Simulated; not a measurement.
# Magnetic state of BaMgMnO3 from several starts, part 2 of 2

A self-consistent run ends on one state, which hangs on the start. Several orders of BaMgMnO3 are therefore started and their energies compared.

Plane-wave spin-polarised DFT; first run at LDA with U = 3.2 eV on Mn d; each input names its own settings.

So far, largest site moment (μB): step 2 (run 1 (ferro +)) 4.05; step 3 (start 2: antiferro q=(0,1/2,1/2) +−) 4.01; step 4 (run 3 (antiferro q=(0,1/2,0) +−)) 4.03.

**5. Order 4, typed as antiferro q=(1/2,1/2,0) +−**

Level of this step: LDA with U = 3.2 eV on Mn d; plane-wave spin-polarised DFT, collinear, default PAW files, self-consistent single point.

The shells start from the occupation matrices of the lowest run so far, in the hope that the orders share one orbital state.

This order needs a doubled cell of 12 atoms.

This run holds the same structure in another cell (a 6.154 → 12.308 Å, b 12.308 → 11.529 Å, α 106.9 → 108.0°, γ 41.0 → 20.5°).

Contents of input.yaml:

```yaml
crystal:
  lattice:
    - [11.5293227082, -4.308594772, 0.0]
    - [11.5293227082, 0.0, 0.0]
    - [-1.131122756, 0.0, 3.4745378567]
  atoms:
    - { symbol: Ba, position: [0.0, 0.84242191, 0.6370221] }
    - { symbol: Ba, position: [0.5, 0.84242191, 0.6370221] }
    - { symbol: Mg, position: [0.0, 0.52708393, 0.31316612] }
    - { symbol: Mg, position: [0.5, 0.52708393, 0.31316612] }
    - { symbol: Mn, position: [0.0, 0.14907371, 0.93464273], spin: 4.5 }
    - { symbol: Mn, position: [0.5, 0.14907371, 0.93464273], spin: -4.5 }
    - { symbol: O, position: [0.0, 0.34128588, 0.13783048] }
    - { symbol: O, position: [0.5, 0.34128588, 0.13783048] }
    - { symbol: O, position: [0.0, 0.04148927, 0.32721286] }
    - { symbol: O, position: [0.5, 0.04148927, 0.32721286] }
    - { symbol: O, position: [0.0, 0.61716836, 0.9001257] }
    - { symbol: O, position: [0.5, 0.61716836, 0.9001257] }
magnetization:
  spin_polarized: true
kpoints:
  mp_grid: { grid: [3, 6, 8] }
hamiltonian:
  xc: lda
  hubbard:
    occupation_matrices:
      a2_more:
        matrix:
          - [0.9884, 0.0013, 0.0, 0.0029, 0.0]
          - [0.0013, 0.9835, 0.0, 0.0003, 0.0]
          - [0.0, 0.0, 0.9963, 0.0, 0.0003]
          - [0.0029, 0.0003, 0.0, 0.9878, 0.0]
          - [0.0, 0.0, 0.0003, 0.0, 0.9949]
      a2_less:
        matrix:
          - [0.09, -0.0044, -0.0001, 0.0206, 0.0]
          - [-0.0044, 0.084, 0.0, -0.0006, 0.0]
          - [-0.0001, 0.0, 0.0413, 0.0, -0.0055]
          - [0.0206, -0.0006, 0.0, 0.1217, 0.0]
          - [0.0, 0.0, -0.0055, 0.0, 0.055]
    sites:
      - { site: 4, l: d, u_eff: 3.2, starting_ns: [{ spin: up, occupation_matrix: a2_more }, { spin: down, occupation_matrix: a2_less }] }
      - { site: 5, l: d, u_eff: 3.2, starting_ns: [{ spin: up, occupation_matrix: a2_less }, { spin: down, occupation_matrix: a2_more }] }
    projectors: ortho-atomic
scf:
  occupations: { method: fermi_dirac, width: 0.05 }
  lower_state_search: "off"
checkpoint:
  write: ground.run
  compress: false
  write_wavefunctions: false
  write_every: 100000
```

Launch:

```bash
> dft run input.yaml --threads 4 --pin off --max-ram 8192MiB --backend cpu --events-out ev --progress --plain --runs-dir out
```

Numbers of over 12 decimals in the logs are rounded to 6 here.

Output:

```text
[...]
Free energy (F): -26385.546147 eV
[...]
Internal energy: -26385.546140 eV  (E = F + TS)
E sigma→0 (E₀):  -26385.546143 eV
Entropy (-TS):   -0.000007 eV (-0.001 meV/atom)
Fermi energy:    10.545011 eV
[...]
--- Specified on-site occupations, and those of the state reported ---
  electrons in the specified blocks: 10.6858 specified, 10.6520 found
[...]
Occupation matrices written to <dir>
[key lines of the parts left out:]
SCF converged after 14 iterations
Magnetization: 0.0000 μB (53.0000 up, 53.0000 down)
```

The job ended after 34 s (4 threads of Arm Neoverse V2, shared host; peak memory 1.5 GiB).

The run ends antiferromagnetic, with moments up to 4.05 μB, 0.239 meV an atom below the first run in free energy.

**6. Start 5: ferro +**

The same order again, its shells started from the orbital state of the lowest run.

Contents of input.yaml:

```yaml
crystal:
  lattice:
    - [5.7646613541, -2.154297386, 0.0]
    - [5.7646613541, 2.154297386, 0.0]
    - [-1.131122756, 0.0, 3.4745378567]
  atoms:
    - { symbol: Ba, position: [0.84242191, 0.84242191, 0.6370221] }
    - { symbol: Mg, position: [0.52708393, 0.52708393, 0.31316612] }
    - { symbol: Mn, position: [0.14907371, 0.14907371, 0.93464273], spin: 4.5 }
    - { symbol: O, position: [0.34128588, 0.34128588, 0.13783048] }
    - { symbol: O, position: [0.04148927, 0.04148927, 0.32721286] }
    - { symbol: O, position: [0.61716836, 0.61716836, 0.9001257] }
magnetization:
  spin_polarized: true
kpoints:
  mp_grid: { grid: [6, 6, 8] }
hamiltonian:
  xc: lda
  hubbard:
    occupation_matrices:
      a2_more:
        matrix:
          - [0.9884, 0.0013, 0.0, 0.0029, 0.0]
          - [0.0013, 0.9835, 0.0, 0.0003, 0.0]
          - [0.0, 0.0, 0.9963, 0.0, 0.0003]
          - [0.0029, 0.0003, 0.0, 0.9878, 0.0]
          - [0.0, 0.0, 0.0003, 0.0, 0.9949]
      a2_less:
        matrix:
          - [0.09, -0.0044, -0.0001, 0.0206, 0.0]
          - [-0.0044, 0.084, 0.0, -0.0006, 0.0]
          - [-0.0001, 0.0, 0.0413, 0.0, -0.0055]
          - [0.0206, -0.0006, 0.0, 0.1217, 0.0]
          - [0.0, 0.0, -0.0055, 0.0, 0.055]
    sites:
      - { site: 2, l: d, u_eff: 3.2, starting_ns: [{ spin: up, occupation_matrix: a2_more }, { spin: down, occupation_matrix: a2_less }] }
    projectors: ortho-atomic
scf:
  occupations: { method: fermi_dirac, width: 0.05 }
  lower_state_search: "off"
checkpoint:
  write: ground.run
  compress: false
  write_wavefunctions: false
  write_every: 100000
```

Output:

```text
[...]
Crystal: 6 atoms, lattice volume = 86.299 Å³
Basis set: ecut = 420 eV, 1699 PW (Γ)
Bands: 35, of which v1, the nominal top of the filled ones, is band 27 counted from 1 (26 counted from 0)
Symmetry: 1 space group operations
k-points: 148 of 288 (time reversal used)
[...]
Starting moments: Σ|m| = 4.5 μB on 1 of 6 sites
[...]
Free energy (F): -13192.771640 eV
[...]
Internal energy: -13192.771629 eV  (E = F + TS)
E sigma→0 (E₀):  -13192.771634 eV
Entropy (-TS):   -0.000011 eV (-0.002 meV/atom)
Fermi energy:    10.480638 eV
[...]
--- Specified on-site occupations, and those of the state reported ---
  electrons in the specified blocks: 5.3429 specified, 5.3256 found
[...]
Occupation matrices written to <dir>
[key lines of the parts left out:]
SCF converged after 15 iterations
Magnetization: 5.0000 μB (29.0000 up, 24.0000 down)
```

Wall time 34 s (4 threads); peak memory 0.96 GiB; 2.2 min of CPU time.

The run ends ferromagnetic, with moments up to 4.05 μB.

It ends on the same state as the earlier run of this order.

**7. The states side by side**

Lowest of the starts tried; no proof of the ground state. Ranking, by row:

```tsv
typed order	final state	order kept	energy over the lowest (meV an atom)	energy (meV a magnetic atom)	largest moment (μB)	net moment (μB a cell)	atoms
antiferro q=(0,1/2,1/2) +-	antiferromagnetic	yes	0	0	4.014	0	12
antiferro q=(0,1/2,0) +-	antiferromagnetic	yes	5.55	33.3	4.03	0	12
antiferro q=(1/2,1/2,0) +-	antiferromagnetic	yes	9.066	54.4	4.047	0	12
ferro +	ferromagnetic	yes	9.305	55.83	4.048	5	6
```

**8. Do the couplings give these energies?**

Couplings from a run on the lowest state (constrained moments), for some of the shells:

```tsv
pair	distance (Å)	mean J (meV)	range within the shell (meV)
Mn–Mn	3.65	-8.31	0
Mn–Mn	4.31	-4.97	0
Mn–Mn	5.65	-0.154	0.0061
Mn–Mn	6.15	-0.0798	0.0066
Mn–Mn	6.18	-0.0715	0.0052
Mn–Mn	7.31	0.0149	0
Mn–Mn	8.02	9.1e-4	0
Mn–Mn	8.07	-1.4e-4	0
```

With E = −Σ J e·e over ordered pairs, summed pair by pair out to 11.58 Å, the orders cost (meV a magnetic atom):

```tsv
typed order	self-consistent	from the couplings
antiferro q=(0,1/2,1/2) +-	0.0	0.0
antiferro q=(0,1/2,0) +-	33.3	32.0
antiferro q=(1/2,1/2,0) +-	54.4	52.5
ferro +	55.8	53.8
```

**9. Summary of results**

| Item | Value |
| --- | --- |
| lowest state found | antiferromagnetic (typed antiferro q=(0,1/2,1/2) +−) |
| largest site moment in that state | 4.01 μB |
| net moment a cell in that state | 0 μB |
| next state | antiferromagnetic, 33.3 meV a magnetic atom higher |

In words: Of the runs that finished, the antiferromagnetic state from the start «antiferro q=(0,1/2,1/2) +−» lies lowest, with moments up to 4.01 μB, 33 meV a magnetic atom below the next, another antiferromagnetic state. The moments on Mn change by no more than 1 % between the orders, so they keep their size. The couplings rank the orders as the self-consistent runs do; the largest miss is 1.98 meV, on an order at 55.8 meV.

To bear in mind: The k meshes of the cells are not all equivalent, which blurs small differences. Only the starts of this study were tried, which is no proof of the ground state: further patterns and wavevectors are not in the ranking. The cell is a computed entry of a database, at its computed volume; whether it is the phase that this substance takes at low temperature was not checked, so the results belong to this structure alone. The program's own search for lower states was off in the run that this rests on.

[Logs and program files are shortened in this print: banners, set-up blocks, solver, clock and traceback lines can be left out without a mark of their own.]

[Logs are printed without paths, hosts, clocks, repeated set-up lines and the standing remarks that a program may print on its own settings, such as how far it seeks lower states.]

[Hosts, paths, dates, database ids (printed as entryN), source tags and the programs' standing remarks are cut or masked in the printed files.]

[Where a cell is said to come from a database of computed structures, the database is the Materials Project.]
